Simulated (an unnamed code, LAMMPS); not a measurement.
**Amorphous SiO0.5 (79 atoms): a short ab initio trajectory**

How do the atoms of amorphous SiO0.5 (79 atoms) move, and what local order do they keep?

Main program and level: unnamed code; Kohn-Sham DFT, r2SCAN, PAW (set soft_2), plane waves.

## (1) Set-up

The cell holds 79 atoms: 53 Si and 26 O. Its edges and angles: a = 11.195 Å, b = 11.195 Å, c = 11.195 Å, α = 90.0°, β = 90.0°, γ = 90.0°. 79 atoms (53 Si, 26 O) placed at random at 2.25 g/cm³, melted at 5000 K for 10 ps at fixed volume with the Tersoff Si-O potential (Munetoh et al., Comput. Mater. Sci. 39, 334 (2007)). Quenched from 3700 K to 300 K at 50 K/ps and fixed volume, held 5 ps.

Before any run, some limits are plain. The quench rate of 50 K/ps far exceeds what a furnace or splat quench reaches, so expect more defects and frozen-in strain than in a real sample. The starting topology of bonds comes from the classical model, and needn't be the one that DFT or experiment would give. The Brillouin zone is sampled at Γ only, in a cell whose shortest periodic width is 11 Å.

## (2) Making the structure

A classical potential makes the cell.

This step: classical MD, Tersoff Si-O potential (Munetoh et al., Comput. Mater. Sci. 39, 334 (2007)) (LAMMPS 22 Jul 2025 - Update 4).

Contents of in.lmp:

```
# melt-quench of Si53O26
units metal
atom_style atomic
boundary p p p
region box block 0 11.1950 0 11.1950 0 11.1950
create_box 2 box
mass 1 28.0850   # Si
mass 2 15.9990   # O
create_atoms 1 random 53 24938 NULL overlap 1.88 maxtry 2000
create_atoms 2 random 26 24945 NULL overlap 1.88 maxtry 2000
pair_style tersoff
pair_coeff * * SiO.tersoff Si O
neigh_modify delay 0 every 1 check yes
thermo_style custom step time temp pe press density
thermo_modify norm yes
timestep 0.001
thermo 100
min_style cg
minimize 1e-4 1e-4 200 2000
reset_timestep 0
velocity all create 5000 24939 mom yes dist gaussian
fix lim all nve/limit 0.05
fix lan all langevin 5000 5000 0.1 24940 zero yes
thermo 500
run 1000 post no
unfix lim
unfix lan
thermo 1666
fix md all nvt temp 5000 5000 0.1
run 10000 post no
unfix md
thermo 1000
fix md all nvt temp 5000 3700 0.1
run 3000 post no
# [... 10 lines left out ...]
fix md all nvt temp 3700 300 0.1
run 68000 post no
unfix md
thermo 2500
fix md all nvt temp 300 300 0.1
run 5000 post no
unfix md
write_dump all custom glass.dump id type xs ys zs modify sort id
```

The run is started by

```bash
> lmp -in in.lmp -log none -nocite
```

Log:

```text
LAMMPS (22 Jul 2025 - Update 4)
Created orthogonal box = (0 0 0) to (11.195 11.195 11.195)
Created 53 atoms
Created 26 atoms
   Step          Time           Temp          PotEng         Press         Density
         0   0              0             -1.9012414     -175853.97      2.253995
        73   0.073          0             -4.6506573      5467.9896      2.253995
Minimization stats:
  Stopping criterion = energy tolerance
  Energy initial, next-to-last, final =
       -1.901241372561  -4.65039889999508  -4.65065731668127
  Force two-norm initial, final = 100.41883 5.7800903
  Iterations, force evaluations = 73 115
   Step          Time           Temp          PotEng         Press         Density
         0   0              5000          -4.6506573      43845.434      2.253995
       500   0.5            4991.1771     -4.5138528     -8109.2371      2.253995
[... 10 lines left out ...]
[... 1 line left out ...]
   Step          Time           Temp          PotEng         Press         Density
[... 4 lines left out ...]
   Step          Time           Temp          PotEng         Press         Density
[... 6 lines left out ...]
== T3700: mean square displacement over the hold 8.22 A^2
   Step          Time           Temp          PotEng         Press         Density
[... 12 lines left out ...]
   Step          Time           Temp          PotEng         Press         Density
     87000   87             322.821       -5.4786961     -31157.69       2.253995
     87500   87.5           297.43998     -5.4808858     -34299.71       2.253995
     90000   90             343.97603     -5.4809057     -30320.85       2.253995
     92000   92             303.96916     -5.4859556     -35185.645      2.253995
```

## (3) Single point at the start

The forces at the start show how far the geometry lies from a minimum of this functional.

Contents of input.yaml:

```yaml
crystal:
  lattice:
    - [11.195, 0.0, 0.0]
    - [0.0, 11.195, 0.0]
    - [0.0, 0.0, 11.195]
  atoms:
    - { symbol: Si, position: [0.71334, 0.22344, 0.02865] }
    - { symbol: Si, position: [0.38426, 0.88762, 0.99047] }
    - { symbol: Si, position: [0.37708, 0.48587, 0.02294] }
    - { symbol: Si, position: [0.42935, 0.88245, 0.44011] }
    - { symbol: Si, position: [0.72539, 0.02531, 0.12237] }
    - { symbol: Si, position: [0.63518, 0.04294, 0.71459] }
    - { symbol: Si, position: [0.07438, 0.13879, 0.651] }
    - { symbol: Si, position: [0.89662, 0.64706, 0.44207] }
    - { symbol: Si, position: [0.28696, 0.6698, 0.36904] }
    - { symbol: Si, position: [0.20236, 0.31348, 0.66541] }
    - { symbol: Si, position: [0.36503, 0.83315, 0.79188] }
    - { symbol: Si, position: [0.46605, 0.41886, 0.19746] }
    - { symbol: Si, position: [0.67882, 0.41005, 0.73654] }
    - { symbol: Si, position: [0.5851, 0.08706, 0.26254] }
    - { symbol: Si, position: [0.02799, 0.72957, 0.88772] }
    - { symbol: Si, position: [0.65329, 0.62822, 0.70416] }
    - { symbol: Si, position: [0.66998, 0.3395, 0.2075] }
    - { symbol: Si, position: [0.08945, 0.48681, 0.50048] }
    - { symbol: Si, position: [0.29024, 0.90353, 0.22925] }
    - { symbol: Si, position: [0.90228, 0.39882, 0.34718] }
    - { symbol: Si, position: [0.77654, 0.60199, 0.2242] }
    - { symbol: Si, position: [0.08465, 0.30316, 0.16739] }
    - { symbol: Si, position: [0.05656, 0.45328, 0.93724] }
    - { symbol: Si, position: [0.80668, 0.92567, 0.87716] }
    - { symbol: Si, position: [0.40214, 0.26852, 0.87614] }
    - { symbol: Si, position: [0.58345, 0.79568, 0.80177] }
    - { symbol: Si, position: [0.92822, 0.096, 0.8029] }
    - { symbol: Si, position: [0.14172, 0.79394, 0.05563] }
    - { symbol: Si, position: [0.60967, 0.2281, 0.83403] }
    - { symbol: Si, position: [0.90991, 0.30316, 0.86712] }
    - { symbol: Si, position: [0.37737, 0.08782, 0.21132] }
    - { symbol: Si, position: [0.39928, 0.23684, 0.66563] }
    - { symbol: Si, position: [0.94111, 0.02198, 0.45241] }
    - { symbol: Si, position: [0.64749, 0.70878, 0.43617] }
    - { symbol: Si, position: [0.91201, 0.00767, 0.22981] }
    - { symbol: Si, position: [0.48375, 0.58337, 0.39046] }
    - { symbol: Si, position: [0.20573, 0.68449, 0.75826] }
    - { symbol: Si, position: [0.58845, 0.81119, 0.01527] }
    - { symbol: Si, position: [0.37339, 0.09957, 0.99779] }
    - { symbol: Si, position: [0.68979, 0.24337, 0.45051] }
    - { symbol: Si, position: [0.10119, 0.24227, 0.42145] }
    - { symbol: Si, position: [0.73638, 0.05606, 0.53002] }
    - { symbol: Si, position: [0.54893, 0.36136, 0.56374] }
    - { symbol: Si, position: [0.59363, 0.65392, 0.16074] }
    - { symbol: Si, position: [0.15872, 0.68353, 0.5455] }
    - { symbol: Si, position: [0.63167, 0.92938, 0.40259] }
    - { symbol: Si, position: [0.95849, 0.17341, 0.09303] }
    - { symbol: Si, position: [0.0266, 0.81626, 0.42654] }
    - { symbol: Si, position: [0.20984, 0.53881, 0.13292] }
    - { symbol: Si, position: [0.26564, 0.24698, 0.27253] }
    - { symbol: Si, position: [0.22682, 0.46531, 0.80874] }
    - { symbol: Si, position: [0.98431, 0.80017, 0.21289] }
    - { symbol: Si, position: [0.42348, 0.0232, 0.68306] }
    - { symbol: O, position: [0.16733, 0.65342, 0.0565] }
    - { symbol: O, position: [0.70652, 0.92151, 0.00883] }
    - { symbol: O, position: [0.76498, 0.65285, 0.36577] }
    - { symbol: O, position: [0.643, 0.2216, 0.30592] }
    - { symbol: O, position: [0.1426, 0.34867, 0.52582] }
    - { symbol: O, position: [0.81448, 0.31993, 0.43379] }
    - { symbol: O, position: [0.96202, 0.51151, 0.43049] }
    - { symbol: O, position: [0.04067, 0.12461, 0.50127] }
    - { symbol: O, position: [0.11398, 0.42377, 0.08214] }
    - { symbol: O, position: [0.0018, 0.58741, 0.92271] }
    - { symbol: O, position: [0.38577, 0.96202, 0.55529] }
    - { symbol: O, position: [0.67818, 0.9241, 0.79443] }
    - { symbol: O, position: [0.02375, 0.3164, 0.30924] }
    - { symbol: O, position: [0.33987, 0.40691, 0.89851] }
    - { symbol: O, position: [0.3369, 0.81505, 0.34632] }
    - { symbol: O, position: [0.50813, 0.55436, 0.24426] }
    - { symbol: O, position: [0.78941, 0.4435, 0.25132] }
    - { symbol: O, position: [0.22817, 0.57859, 0.26978] }
    - { symbol: O, position: [0.89662, 0.68209, 0.19092] }
    - { symbol: O, position: [0.37257, 0.34766, 0.27541] }
    - { symbol: O, position: [0.81468, 0.35811, 0.76961] }
    - { symbol: O, position: [0.69619, 0.67386, 0.57193] }
    - { symbol: O, position: [0.8575, 0.23463, 0.99875] }
    - { symbol: O, position: [0.90079, 0.81113, 0.85611] }
    - { symbol: O, position: [0.27084, 0.86132, 0.09018] }
    - { symbol: O, position: [0.48404, 0.47562, 0.49026] }
kpoints:
  mp_grid: { grid: [1, 1, 1] }
hamiltonian:
  xc: r2scan
scf:
  occupations: { method: gaussian, width: 0.05 }
output:
  forces: true
```

The run is started by

```bash
> dft run input.yaml --threads 4 --pin off --max-ram 8192MiB --backend cpu --events-out ev --progress --plain --runs-dir out
```

Log:

```text
Engine: dft, aarch64-unknown-linux-gnu
Pseudopotentials: kind: paw
Pseudopotential: Si, paw, valence charge 4, recommended cutoff 500 eV (meta_gga), Si.paw
Pseudopotential: O, paw, valence charge 6, recommended cutoff 500 eV (meta_gga), O.paw
[... 6 lines on functional and potentials left out ...]
Crystal: 79 atoms, lattice volume = 1403.047 Å³
Basis set: ecut = 500 eV, 35585 PW (Γ), exchange–correlation on 360×360×360 points (64 copies of the dense FFT grid, shifted against one another)
Bands: 263, of which v1, the nominal top of the filled ones, is band 184 counted from 1 (183 counted from 0)
Symmetry: 1 space group operations
Space group: P1 (ITA 1), of the structure as read, at distance tolerance 1.1e-4 Å
k-points: 1
[... 7 lines on functional and potentials left out ...]
Initial density: superposition of atomic densities (neutral atoms: chi_scale 0, normalization atom), corrected by the library's trained network
Initial wavefunctions: pseudopotential atomic-orbital guess
Functional: x = r2scan, c = r2scan; τ floored in thin density (d = 2e-4 eV/Å³)
SCF iter   1: F=—  HF=-48627.200144 eV  |F-HF|=—  |Δ(HF+E_count)|=         —  Δρ=1.02e-2  dr2=3.73e0  dr2_τ=3.34e0  ethr=1.77e-3  ⟨swp⟩=8.0  Hψ=1380  notcnv=0  defer=41
preconditioner: auto → LDOS  [metal: Δε(μ)=0.033 eV  Ē_g=9.946 eV  σ=0.050 eV  W_gap=0.36  n_scr=250 (ndim 8)  ℏωp=17.6 eV  f_vac=0.048  D(μ)=42.00/eV (n_scr^D=304)  β→1.0]
SCF iter   2: F=—  HF=-48628.431021 eV  |F-HF|=—  |Δ(HF+E_count)|=    1.23e0  Δρ=4.81e-3  dr2=6.81e-1  dr2_τ=1.98e-2  ethr=1.01e-3  ⟨swp⟩=3.0  Hψ=496  notcnv=0  defer=70
SCF iter   3: F=—  HF=-48628.427599 eV  |F-HF|=—  |Δ(HF+E_count)|=   3.42e-3  Δρ=3.12e-3  dr2=3.20e-1  dr2_τ=4.26e-3  ethr=1.85e-4  ⟨swp⟩=2.0  Hψ=372  notcnv=0  defer=70
SCF iter   4: F=—  HF=-48628.399752 eV  |F-HF|=—  |Δ(HF+E_count)|=   2.78e-2  Δρ=1.39e-3  dr2=8.62e-2  dr2_τ=8.06e-4  ethr=8.69e-5  ⟨swp⟩=2.0  Hψ=357  notcnv=0  defer=70
SCF iter   5: F=—  HF=-48628.392865 eV  |F-HF|=—  |Δ(HF+E_count)|=   6.89e-3  Δρ=6.09e-4  dr2=1.67e-2  dr2_τ=1.48e-4  ethr=2.34e-5  ⟨swp⟩=2.0  Hψ=203  notcnv=0  defer=70
SCF iter   6: F=—  HF=-48628.392444 eV  |F-HF|=—  |Δ(HF+E_count)|=   4.21e-4  Δρ=3.54e-4  dr2=4.86e-3  dr2_τ=4.97e-5  ethr=4.54e-6  ⟨swp⟩=2.0  Hψ=314  notcnv=0  defer=70
SCF iter   7: F=—  HF=-48628.392128 eV  |F-HF|=—  |Δ(HF+E_count)|=   3.17e-4  Δρ=1.89e-4  dr2=1.21e-3  dr2_τ=2.20e-5  ethr=1.32e-6  ⟨swp⟩=2.0  Hψ=361  notcnv=0  defer=70
SCF iter   8: F=—  HF=-48628.392036 eV  |F-HF|=—  |Δ(HF+E_count)|=   9.18e-5  Δρ=8.80e-5  dr2=2.44e-4  dr2_τ=4.88e-6  ethr=3.29e-7  ⟨swp⟩=2.0  Hψ=364  notcnv=0  defer=70
SCF iter   9: F=—  HF=-48628.392028 eV  |F-HF|=—  |Δ(HF+E_count)|=   8.03e-6  Δρ=3.52e-5  dr2=4.11e-5  dr2_τ=9.15e-7  ethr=6.64e-8  ⟨swp⟩=2.0  Hψ=364  notcnv=0  defer=70
SCF iter  10: F=—  HF=-48628.393726 eV  |F-HF|=—  |Δ(HF+E_count)|=   1.70e-3  Δρ=1.31e-5  dr2=6.07e-6  dr2_τ=8.93e-8  ethr=1.12e-8  ⟨swp⟩=2.0  Hψ=431  notcnv=0  defer=70
SCF iter  11: F=—  HF=-48628.393726 eV  |F-HF|=—  |Δ(HF+E_count)|=   9.42e-8  Δρ=5.71e-6  dr2=9.81e-7  dr2_τ=1.91e-8  ethr=1.65e-9  ⟨swp⟩=2.0  Hψ=314  notcnv=0  defer=70
SCF iter  12: F=—  HF=-48628.393726 eV  |F-HF|=—  |Δ(HF+E_count)|=   1.69e-8  Δρ=2.85e-6  dr2=2.22e-7  dr2_τ=4.79e-9  ethr=2.67e-10  ⟨swp⟩=2.0  Hψ=350  notcnv=0  defer=70
SCF iter  13: F=-48628.393726 eV  HF=-48628.393726 eV  |F-HF|=4.87e-8  |Δ(HF+E_count)|=   3.81e-9  Δρ=1.56e-6  dr2=7.62e-8  dr2_τ=1.03e-9  ethr=2.72e-11  ⟨swp⟩=4.0  Hψ=795  notcnv=0
SCF 1 converged in 13 iterations: F = -48628.393726 eV  dr2 = 7.62e-8
  greatest PAW one-centre occupation: 0.891 electrons in one spin orbital (limit 2), on the O atom at site 57 (counted from 0), in its partial waves of l = 0
SCF converged after 13 iterations
Free energy (F): -48628.393726 eV
Harris-Foulkes:  -48628.393726 eV  (|F-HF|=4.87e-8)
Internal energy: -48628.336077 eV  (E = F + TS)
E sigma→0 (E₀):  -48628.364901 eV
Entropy (-TS):   -0.057649 eV (-0.730 meV/atom)
Fermi energy:    6.370045 eV
--- Per-component energies (eV) ---
  E_band       = -1249.382301
  E_kinetic    = 6868.880606
  E_local      = -20996.916257  (includes V_loc(G=0)·N_el)
  E_nonlocal   = 2521.613048
  E_hartree    = 8289.689131
  E_xc         = -4638.599655
  E_vxc        = -5405.711531  (∫ρ·V_xc dr)
  E_paw        = -31703.737367  (= ΣΔE_a)
  E_vpaw       = -1110.741041  (= ΣTr[D̂ρ^β])
  E_aug_tail   = 0.027397  (compensation charges beyond the density's cutoff)
  E_vtau       = 294.078155  (kinetic-family band-sum trace: ∫τ·v_τ [+ j·A + Jᵃ·Aᵃ] dr)
  E_ewald      = -8964.411569
  E_core_change = -4.881412  (= ΣΔE_core)
  E_smearing   = -0.057649  (= −TS)
  E_closure    = 0.000000  (closes the sum)
  Σ components = -48628.393726   (vs F -48628.393726, Δ=0.00e0)
--- Forces (eV/Å), atoms counted from 1 ---
  atom   1  Si    -2.73712150    -1.08948885     1.09627360
  atom   2  Si     2.41701864     1.19204990    -1.50899341
  atom   3  Si     1.52887490     2.40497708     1.61018431
  atom   4  Si     2.96473240     0.53292964     3.30335279
  atom   5  Si     0.46593014     1.40036699     0.15556954
  atom   6  Si    -0.75300664     2.88145603    -0.96189748
  atom   7  Si     0.71387899    -0.89535235     3.98036707
  atom   8  Si     0.94473204     4.10355601     3.77548152
  atom   9  Si     0.51163969    -1.82946068     3.35051388
  atom  10  Si     0.52151489    -1.44555264     1.86241626
  atom  11  Si     0.13298473     0.32406511    -0.30407233
  atom  12  Si     1.72135739    -2.12447211    -3.66726267
  atom  13  Si    -1.33478356     0.58457803    -0.77821318
  atom  14  Si    -1.07545796    -2.60150264    -0.61189388
[...]
atom  78  O      0.31807996    -1.70372484    -2.00874817
  atom  79  O      0.34311324    -0.44560247    -0.78542043
  max |Σ_I F_I| component: 3.01e-4 eV/Å
```

It took 40 s on 4 threads of Arm Neoverse V2, shared host; peak memory 3.9 GiB; 2.6 min of CPU time.

Numbers from this run:

```
free energy            : -48628.3937 eV
free energy per atom   : -615.5493 eV/atom
SCF cycles             : 13
r.m.s. force component : 1.512 eV/Å
longest force          : 5.656 eV/Å
Fermi energy           : 6.37 eV
```

The r.m.s. force component of 1.5 eV/Å sets the starting point.

Length of the force by element:

```
element  coordination  atoms  mean length of the force (eV/Å)  spread  least  most
      O           all     26                             1.88   0.828  0.826  4.42
     Si           all     53                             2.51    1.37  0.408  5.66
```

(Part 1 of 3 ends here.)

[Logs are printed without paths, hosts, clocks, repeated set-up lines and the standing remarks that a program may print on its own settings, such as how far it seeks lower states.]

[Hosts, paths, dates, database ids (printed as entryN), source tags and the programs' standing remarks are cut or masked in the printed files.]
